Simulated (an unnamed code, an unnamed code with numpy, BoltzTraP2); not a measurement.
# CdTe: deformation potentials from strained cells, part 2 of 2

Wanted: volume and shear deformation potentials of CdTe, with elastic constants from the same runs. The cell was relaxed beforehand at this level; its volume lies 6.9 % under that of the starting entry.

unnamed code; DFT LDA, scalar-relativistic, plane waves, PAW.

So far. Step 5 (Strained cell: uniform, -0.5 %): The pressure is 0.74 GPa.

### 8. Strained cell: along z, +0.5 %

A stretch along z gives the potentials and stresses for that axis.

The cell differs from the one that the last finished run ended in (a 4.501 → 4.524 Å, c 7.427 → 7.464 Å; other edges change by under 0.2 %).

The input, input.yaml:

```yaml
crystal:
  lattice:
    - [4.5236933294, 2.819e-07, 0.0]
    - [-2.2618469088, 3.9176332013, 0.0]
    - [0.0, 0.0, 7.4642691021]
  atoms:
    - { symbol: Cd, position: [0.3333333333, 0.6666666667, 0.000433962] }
    - { symbol: Cd, position: [0.6666666667, 0.3333333333, 0.500433962] }
    - { symbol: Te, position: [0.3333333333, 0.6666666667, 0.374566038] }
    - { symbol: Te, position: [0.6666666667, 0.3333333333, 0.874566038] }
kpoints:
  mp_grid: { grid: [6, 6, 4] }
hamiltonian:
  xc: lda
scf:
  occupations: { method: gaussian, width: 0.01 }
  n_extra_bands: 8
output:
  forces: true
  stress: true
  eigenvalues: true
  eigenstates: { kpoints: [[0.0, 0.0, 0.0], [0.0, 0.0, 0.0]] }
  write_potential: true
  volumetric_format: npy
relax:
  adjacent_minimum: "off"
  f_tol: 0.002
  max_steps: 30
```

Started as:

```
dft run input.yaml --threads 2 --pin off --max-ram 5120MiB --backend cpu --events-out ev --progress --plain --runs-dir out
```

Numbers of over 12 decimals in the logs are rounded to 6 here.

Output:

```text
[...]
Crystal: 4 atoms, lattice volume = 132.283 Å³
Basis set: ecut = 420 eV, 2575 PW (Γ)
Bands: 44, of which v1, the nominal top of the filled ones, is band 36 counted from 1 (35 counted from 0)
Symmetry: 12 space group operations
[...]
k-points: 21 of 144 (time reversal used)
[...]
--- Relaxed structure (4 steps of the walk, 4 accepted, 0 SCFs on fresh bases) ---
  F+E_penalty+E_count = -29891.59931970 eV   max|allowed force component| = 4.468e-5 eV/Å
  atoms:
    - { symbol: Cd, position: [0.333333, 0.666667, 0.000962336] }
    - { symbol: Cd, position: [0.666667, 0.333333, 0.500962] }
    - { symbol: Te, position: [0.333333, 0.666667, 0.374038] }
    - { symbol: Te, position: [0.666667, 0.333333, 0.874038] }
[key lines of the parts left out:]
SCF converged after 2 iterations
Free energy (F): -29891.599320 eV
Fermi energy:    7.895529 eV
P = ⅓ Tr σ = -0.2138 GPa (-2.138 kbar)
```

It took 38 s on 2 threads of Arm Neoverse N1, shared host; peak memory 0.41 GiB.

From the run's Fermi level; bands 1 to 36 are filled. Levels at the listed points:

```tsv
k1	k2	k3	band 34 (eV)	band 35 (eV)	band 36 (eV)	band 37 (eV)	band 38 (eV)	band 39 (eV)
0	0	0	-0.4263	-0.3126	-0.3126	0.3125	1.219	4.136
0	0	0	-0.4263	-0.3126	-0.3126	0.3125	1.219	4.136
```

### 9. Strained cell: along z, -0.5 %

The opposite sign, so that central differences cancel the even orders.

The cell differs from the one that the last finished run ended in (c 7.464 → 7.390 Å).

input.yaml: that of step 8 with these lines changed.

```diff
@@ -4,3 +4,3 @@
     - [-2.2618469088, 3.9176332013, 0.0]
-    - [0.0, 0.0, 7.4642691021]
+    - [0.0, 0.0, 7.3899977677]
   atoms:
```

Output:

```text
[...]
Crystal: 4 atoms, lattice volume = 130.967 Å³
Basis set: ecut = 420 eV, 2539 PW (Γ)
Bands: 44, of which v1, the nominal top of the filled ones, is band 36 counted from 1 (35 counted from 0)
Symmetry: 12 space group operations
[...]
k-points: 21 of 144 (time reversal used)
[...]
--- Relaxed structure (4 steps of the walk, 4 accepted, 0 SCFs on fresh bases) ---
  F+E_penalty+E_count = -29891.59936360 eV   max|allowed force component| = 7.059e-5 eV/Å
  atoms:
    - { symbol: Cd, position: [0.333333, 0.666667, -4.209272140320864e-5] }
    - { symbol: Cd, position: [0.666667, 0.333333, 0.499958] }
    - { symbol: Te, position: [0.333333, 0.666667, 0.375042] }
    - { symbol: Te, position: [0.666667, 0.333333, 0.875042] }
[key lines of the parts left out:]
SCF converged after 2 iterations
Free energy (F): -29891.599364 eV
Fermi energy:    8.053449 eV
P = ⅓ Tr σ = 0.2561 GPa (2.561 kbar)
```

It took 38 s on 2 threads; peak memory 0.4 GiB.

From the run's Fermi level; bands 1 to 36 are filled. Levels at the listed points:

```tsv
k1	k2	k3	band 34 (eV)	band 35 (eV)	band 36 (eV)	band 37 (eV)	band 38 (eV)	band 39 (eV)
0	0	0	-0.4033	-0.3401	-0.3401	0.34	1.134	4.081
0	0	0	-0.4033	-0.3401	-0.3401	0.34	1.134	4.081
```

### 10. Deformation potentials

Levels of different cells share no zero. Differences between bands need none; single edges are taken against the potential at the nuclei and a deep semicore band.

This step: DFT LDA, scalar-relativistic, plane waves, PAW (unnamed code with numpy post-processing).

This step gave:

```
modulus for uniform scaling (Voigt)     : 46 GPa
conduction volume potential             : -5.959 eV, from the deepest semicore band
valence volume potential                : -2.804 eV, from the deepest semicore band
longitudinal constants                  : 66.8, 66.8, 78.3 GPa, along x, y and z of the run's Cartesian frame, ions relaxed
effective acoustic potentials           : 6.13, 3.05 eV, electrons and holes, as the scattering model takes them: the volume part, with a shear part where a uniaxial potential or b and d were obtained; below cubic symmetry the r.m.s. over the strain directions that were run, each counted once
bulk modulus                            : 46 GPa
volume deformation potential of the gap : -3.154 eV, dE_gap/dlnV
pressure coefficient of the gap         : 66.9 meV/GPa
```

Central differences at +-0.005; hydro per unit volume strain; mean over a degenerate set; potential at the nuclei: smooth potential under a Gaussian of 0.2 Å, mean over atoms; neither reference gives absolute potentials. Deformation, by row:

```tsv
strain	band	point	kx (Å⁻¹)	ky (Å⁻¹)	kz (Å⁻¹)	dE/d(strain), from the electrostatic potential at the nuclei (eV)	the same from the deepest semicore band (eV)	lowest branch less the mean (eV)	highest branch less the mean (eV)
hydro	conduction	Γ	0	0	0	-5.831	-5.959	-	-
hydro	valence	Γ	0	0	0	-2.676	-2.804	0	0
xx	conduction	Γ	0	0	0	-5.526	-5.642	-	-
xx	valence	Γ	0	0	0	-3.552	-3.668	-1.986	1.986
zz	conduction	Γ	0	0	0	-6.447	-6.587	-	-
zz	valence	Γ	0	0	0	-0.938	-1.078	0	0
```

One per cent more volume, by uniform scaling, moves the gap of 0.65 eV by -32 meV.

### 11. Summary of results

```yaml
modulus_for_uniform_scaling_voigt: 46 GPa
conduction_volume_potential: -5.959 eV, from the deepest semicore band
valence_volume_potential: -2.804 eV, from the deepest semicore band
longitudinal_constants: 66.8, 66.8, 78.3 GPa, along x, y and z of the run's Cartesian frame, ions relaxed
effective_acoustic_potentials: 6.13, 3.05 eV, electrons and holes, as the scattering model takes them: the volume part, with a shear part where a uniaxial potential or b and d were obtained; below cubic symmetry the r.m.s. over the strain directions that were run, each counted once
bulk_modulus: 46 GPa
volume_deformation_potential_of_the_gap: -3.154 eV, dE_gap/dlnV
pressure_coefficient_of_the_gap: 66.9 meV/GPa
```

The gap changes by -3.15 eV per unit of uniform volume strain, and by 67 meV per GPa of hydrostatic pressure. Uniform shrinking of the cell opens the gap. Differences between bands need no reference. Shifts of a single edge depend on the reference, and neither one used here is absolute. Spin–orbit coupling is left out, which can shift and split bands of the heavier elements.

[Launcher and loader lines and one remark on files are left out of these logs.]

[Logs are printed without paths, hosts, clocks, repeated set-up lines and the standing remarks that a program may print on its own settings, such as how far it seeks lower states.]

[Hosts, paths, dates, database ids (printed as entryN), source tags and the programs' standing remarks are cut or masked in the printed files.]
